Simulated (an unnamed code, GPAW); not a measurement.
## Energy-loss spectra of GaSe (model structure) at finite momentum

What would EELS show for GaSe (model structure) at finite q? The cell was made here by substitution or stacking, whether or not such a phase is known. The cell is first relaxed with the unnamed code.

Main program and level: GPAW 26.7.0; DFT, PBE, plane-wave PAW (GPAW data sets), scalar-relativistic, RPA, finite momentum transfer.

**1. The structure**

The cell holds 4 atoms: 2 Se and 2 Ga. Its edges and angles: a = 3.818 Å, b = 3.818 Å, c = 33.478 Å, α = 90.0°, β = 90.0°, γ = 60.0°. All S replaced by Se in a single layer of GaS. Vacuum lies along c. The height across the vacuum is the one that the program set for its solve, not the one typed.

**2. Relaxation**

The structure was built or cut out here, so it is relaxed before any spectrum is computed.

This step: DFT, PBE, plane-wave PAW, default files, scalar-relativistic, relaxation (unnamed code).

Contents of input.yaml:

```yaml
crystal:
  lattice:
    - [3.8179625987, 0.0, 0.0]
    - [1.9089812993, 3.3064526011, 0.0]
    - [0.0, 0.0, 20.56739631]
  atoms:
    - { symbol: Se, position: [0.0, 0.0, 0.61763827] }
    - { symbol: Se, position: [0.3333333333, 0.3333333333, 0.38236173] }
    - { symbol: Ga, position: [0.6666666667, 0.6666666667, 0.56274955] }
    - { symbol: Ga, position: [0.6666666667, 0.6666666667, 0.43725045] }
  periodic: [true, true, false]
kpoints:
  mp_grid: { grid: [7, 7, 1] }
scf:
  occupations: { method: fermi_dirac, width: 0.05 }
hamiltonian:
  xc: pbe
output:
  forces: true
  stress: true
relax:
  f_tol: 0.02
  max_steps: 50
  cell: {}
```

Run with:

```
$ dft run input.yaml --threads 1 --pin off --max-ram 4096MiB --backend cpu --events-out ev --progress --plain --runs-dir out
```

Numbers of over 12 decimals in the logs are rounded to 6 here.

Output:

```text
[...]
cell:  # Å, volume = 424.5279 Å³
    - [3.826553, 2.8932439457179538e-11, 0]
    - [1.913276, 3.313892, 0]
    - [0, 0, 33.478052]
  atoms:
    - { symbol: Se, position: [1.676899360003209e-17, 9.945747928879841e-17, 0.378701] }
    - { symbol: Se, position: [0.333333, 0.333333, 0.235654] }
    - { symbol: Ga, position: [0.666667, 0.666667, 0.343940] }
    - { symbol: Ga, position: [0.666667, 0.666667, 0.270414] }
[key lines of the parts left out:]
SCF converged after 7 iterations
Free energy (F): -18506.551274 eV
Fermi energy:    -4.888353 eV
P = ½ c Tr σ = 0.0420 N/m
```

Wall time 34 s (1 thread of Arm Neoverse V1, shared host); peak memory 0.58 GiB.

With the open boundary the program solves in a cell lengthened to 33.5 Å along the normal; volumes below are of that cell.

Step by step:

```csv
step,energy less that of the first step (eV),largest force component (eV/Å),volume (Å³)
1,0.0000,0.8779,422.62
2,-0.0459,0.2574,421.81
3,-0.0498,0.0414,424.07
4,-0.0499,0.0058,424.53
5*,-0.0500,0.0058,424.53
```

Relaxation steps marked * repeat the geometry before them on a plane-wave basis chosen anew for their cell, so energy and pressure can jump there.

The run keeps the 12 symmetry operations that it works with, so distortions that break them were not tested.

```csv
cell as run,before,after,change
a (Å),3.818,3.827,+0.2 %
b (Å),3.818,3.827,+0.2 %
```

The atoms that moved most (Å, along periodic axes as changes of fractional coordinates times the final cell, across vacuum about the mean position):

```csv
atom,dx,dy,dz,length
Ga3,0.000,0.000,-0.060,0.060
Ga4,0.000,0.000,0.060,0.060
Se2,0.000,0.000,0.025,0.025
Se1,0.000,0.000,-0.025,0.025
```

The relaxed structure:

```
Se Ga
1.0
     3.82655    0.00000    0.00000
     1.91328    3.31389    0.00000
     0.00000    0.00000   33.47805
Se Ga
2 2
Direct
  0.00000 0.00000 0.37870
  0.33333 0.33333 0.23565
  0.66667 0.66667 0.34394
  0.66667 0.66667 0.27041
```

The relaxation ends with a largest force component of 0.0058 eV/Å.

**3. Ground state**

The self-consistent density comes first; it also tells whether there is a gap, which decides the occupations and the need for a Drude term.

This step: DFT, PBE, plane-wave PAW (GPAW data sets), scalar-relativistic, ground state (GPAW 26.7.0).

The cell differs from the one that the last finished run ended in (c 33.478 → 20.567 Å).

Contents of gs.py:

```python
from ase import Atoms
from ase.dft.bandgap import bandgap
from gpaw import GPAW, PW, FermiDirac

atoms = Atoms(['Se', 'Se', 'Ga', 'Ga'],
              cell=[[3.826552926730, 0.000000000029, 0.000000000000],
                    [1.913276463340, 3.313892043488, 0.000000000000],
                    [0.000000000000, 0.000000000000, 20.567396310000]],
              scaled_positions=[[0.000000000000, 0.000000000000, 0.616420232600],
                                [0.333333333333, 0.333333333333, 0.383579767400],
                                [0.666666666667, 0.666666666667, 0.559839746600],
                                [0.666666666667, 0.666666666667, 0.440160253400]],
              pbc=[True, True, False])
atoms.calc = GPAW(mode=PW(500), xc='PBE', kpts={'size': (7, 7, 1), 'gamma': True},
                  occupations=FermiDirac(0.05), maxiter=150, txt='gs.txt')
print('energy (eV)', atoms.get_potential_energy())
print('Fermi level (eV)', atoms.calc.get_fermi_level())
print('valence electrons', atoms.calc.get_number_of_electrons())
print('gap (eV)', bandgap(atoms.calc, output=None)[0])
print('direct gap (eV)', bandgap(atoms.calc, direct=True, output=None)[0])
atoms.calc.write('gs.gpw')
```

Run with:

```
$ OMP_NUM_THREADS=1 python gs.py
```

Output:

```text
__  _  _
 | _ |_)|_||  |
 |__||  | ||/\| - 26.7.0

Versions:
  Python: 3.12.14
  ASE:    3.29.0
  Numpy:  2.5.5
  Scipy:  1.18.1
  Libxc:  7.0.0

Input parameters:
  mode=PW(ecut=500.0),
  kpts=MonkhorstPack(size=(7, 7, 1), gamma=True),
  maxiter=150,
  occupations=Occupations(name='fermi-dirac', width=0.05, fixmagmom=False),
  xc=XC(name='PBE')

Diagonalizing LCAO Hamiltonian
Converting LCAO to pw mode

[...]
|         13 |         3.834 |     0.000 |
|         14 |         3.834 |     0.000 |

Gap: 1.676 eV
Transition (v -> c):
  (s=0, k=1, n=8, [0.14, 0.14, 0.00]) -> (s=0, k=0, n=9, [0.00, 0.00, 0.00])
Direct/indirect transitions are different
Direct gap: 1.771 eV
Transition at: (s=0, k=0, n=8, [0.00, 0.00, 0.00])
vacuum-level: 3.660  # V

--- standard output ---
energy (eV) -15.161518
Fermi level (eV) -1.231889
valence electrons 18.0
gap (eV) 1.675665
direct gap (eV) 1.770954
[key lines of the parts left out:]
Converged in 11 steps
Free energy:     -15.161518
dipole moment: (-19.652216, -11.346212, -0.000153)  # |e|*Ang
```

Read-outs, printed or worked out from the files:

| Property | Result |
| --- | --- |
| energy | -15.16 eV |
| Fermi energy | -1.232 eV |
| gap on the k-mesh | 1.676 eV |
| direct gap on the mesh | 1.771 eV |
| electrons | 18 |

There is a gap, 1.68 eV on this mesh (points off the mesh can give less).

**4. Bands for the response**

At the fixed density, many empty bands are solved on the mesh of the response, since the spectrum sums over them.

This step: DFT, PBE, plane-wave PAW (GPAW data sets), scalar-relativistic, bands at fixed density (GPAW 26.7.0).

Contents of nscf.py:

```python
from ase.dft.bandgap import bandgap
from gpaw import GPAW, FermiDirac

calc = GPAW('gs.gpw').fixed_density(kpts={'size': (24, 24, 1), 'gamma': True}, nbands=60, convergence={'bands': 54},
                                    occupations=FermiDirac(0.001), txt='nscf.txt')
print('gap (eV)', bandgap(calc, output=None)[0])
print('direct gap (eV)', bandgap(calc, direct=True, output=None)[0])
print('top band over the Fermi level (eV)', min(calc.get_eigenvalues(kpt=k)[53] for k in range(len(calc.get_ibz_k_points()))) - calc.get_fermi_level())
calc.write('full.gpw', mode='all')
```

Run with:

```
$ OMP_NUM_THREADS=1 python nscf.py
```

Output:

```text
Diagonalizing LCAO Hamiltonian
Converting LCAO to pw mode
convergence criteria:
- Maximum integral of absolute [eigenst]ate change: 4e-08 eV^2 / valence electron
maximum number of iterations: 150

SCF iterations
|iter     |      energy | eigst |  dens |
|iter:   1||             | +3.76 |       |
|iter:   2||             | +2.34 |       |
|iter:   3||             | +1.32 |       |
[...]
|iter:  13||             | -6.91 |       |
|iter:  14||             | -7.30 |       |
|iter:  15||             | -7.71c|       |
SCF steps: 15
  __  _  _
 | _ |_)|_||  |
 |__||  | ||/\| - 26.7.0

Versions:
  Python: 3.12.14
  ASE:    3.29.0
  Numpy:  2.5.5
  Scipy:  1.18.1
  Libxc:  7.0.0

Input parameters:
  mode=PW(ecut=500.0),
  convergence={'bands': 54},
  gpts=array([ 20,  20, 108]),
  kpts=MonkhorstPack(size=(24, 24, 1), gamma=True),
  maxiter=150,
  nbands=60,
  occupations=Occupations(name='fermi-dirac', width=0.001, fixmagmom=False),
  parallel={},
  xc=XC(name='PBE')

--- standard output ---
gap (eV) 1.669482
direct gap (eV) 1.770954
top band over the Fermi level (eV) 17.770597
```

Read-outs, printed or worked out from the files:

| Item | Value |
| --- | --- |
| gap on the k-mesh | 1.669 eV |

**5. Loss at finite momentum**

The inverse dielectric function at finite momentum is what electrons and inelastic X-rays measure.

This step: DFT, PBE, plane-wave PAW (GPAW data sets), scalar-relativistic, RPA, finite momentum transfer (GPAW 26.7.0).

Contents of eels.py:

```python
import numpy as np
from gpaw.response.df import DielectricFunction

df = DielectricFunction('full.gpw', frequencies={'type': 'nonlinear', 'domega0': 0.03, 'omega2': 8},
                        ecut=50,
                        eta=0.05,
                        nbands=54,
                        truncation='2D',
                        txt='df.txt')
for i, q_c in enumerate([[0.0833333333, 0.0833333333, 0.0000000000], [0.2500000000, 0.2500000000, 0.0000000000], [0.5000000000, 0.5000000000, 0.0000000000]]):
    df.get_eels_spectrum(xc='RPA', q_c=np.array(q_c), filename=f'eels_{i}.csv')
```

Run with:

```
$ OMP_NUM_THREADS=1 python eels.py
```

Output:

```text
Using integrator: PointIntegrator
NonLinearFrequencyDescriptor(from 0.000 to 33.197 eV, 408 points)
Nonperiodic BCs:  [False False  True]
Using integrator: PointIntegrator
NonLinearFrequencyDescriptor(from 0.000 to 33.197 eV, 408 points)
Nonperiodic BCs:  [False False  True]

Calculating chi0 body with:
    Ground state adapter containing:
    Number of spins: 1
    Number of kpoints: 576
    Number of irreducible kpoints: 61
    Number of completely occupied states: 9
    Number of partially occupied states: 9

    Linear response parametrization:
    q_c: [0.0833333333, 0.0833333333, 0.0]
    Number of frequency points: 408
    Planewave cutoff: 50.0
    Number of bands: 54
    Number of planewaves: 197
    Broadening (eta): 0.05

Integrating chi0 body.

Symmetries of q_c:
    Direct symmetries (Uq -> q): 2
    Indirect symmetries (TUq -> q): 0
In total 2 allowed symmetries.

300 groups of equivalent kpoints. 47.916667% reduction.

Integral kind: spectral function
```

This step gave:

```
centre of weight of the strongest loss peak in the window : 11.17 eV
```

The loss function −Im 1/ε(q,E) has structure finer than the step of the table below, so its rows give means over 0.5 eV, whole bins alone (the curve runs from 0 to 17.7 eV). Peaks (eV: height): q = 0.16 Å⁻¹ 8.09: 1.11, 11.94: 1.57; q = 0.47 Å⁻¹ 15.05: 0.911.

The momentum lies along (0.87, 0.50, 0.00); shown as far as the bands summed reach, 18 eV; for a sheet the height is as the program scales it. The loss function −Im 1/ε(q,E) by energy loss; means over each step:

```csv
energy loss (eV),q = 0.16 Å⁻¹,q = 0.47 Å⁻¹,q = 0.95 Å⁻¹
0.5,4.9e-4,1.9e-4,1.3e-4
1.0,0.00104,4.1e-4,2.8e-4
1.5,0.00176,7.0e-4,5.1e-4
2.0,0.00316,0.00163,0.00164
2.5,0.0222,0.00867,0.00758
3.0,0.0605,0.0189,0.0139
3.5,0.0640,0.0273,0.0297
4.0,0.0937,0.0313,0.0429
4.5,0.141,0.0430,0.0358
5.0,0.165,0.0630,0.0468
5.5,0.193,0.0917,0.0598
6.0,0.242,0.117,0.0765
6.5,0.439,0.132,0.102
7.0,0.537,0.160,0.105
7.5,0.803,0.222,0.0949
8.0,1.02,0.258,0.106
8.5,0.898,0.251,0.114
9.0,0.953,0.268,0.145
9.5,0.992,0.322,0.176
10.0,1.03,0.360,0.166
10.5,1.22,0.355,0.176
11.0,1.24,0.370,0.198
11.5,1.43,0.399,0.175
12.0,1.51,0.416,0.170
12.5,1.40,0.491,0.174
13.0,1.07,0.569,0.226
13.5,0.931,0.662,0.253
14.0,0.795,0.734,0.274
14.5,0.590,0.837,0.299
15.0,0.455,0.890,0.297
15.5,0.374,0.798,0.303
16.0,0.397,0.733,0.335
16.5,0.372,0.700,0.338
17.0,0.345,0.655,0.358
```

**6. Summary of results**

```
centre of weight of the strongest loss peak in the window (loss at finite momentum, q = 0.16 per Å) : 11.2 eV
```

At q = 0.16 Å⁻¹ the loss function has distinct maxima near 8.1 eV, 10.6 eV, 11.6 eV and 11.9 eV. Heights and fine structure depend on the k-mesh and the broadening typed. The window ends at 18 eV, and stronger loss can lie above it. Excitons are missing, and the PBE gap sets the onset of loss too low as a rule.

[Machine, clock and banner lines and Python warnings are left out of the logs.]

[Logs are printed without paths, hosts, clocks, repeated set-up lines and the standing remarks that a program may print on its own settings, such as how far it seeks lower states.]

[Hosts, paths, dates, database ids (printed as entryN), source tags and the programs' standing remarks are cut or masked in the printed files.]
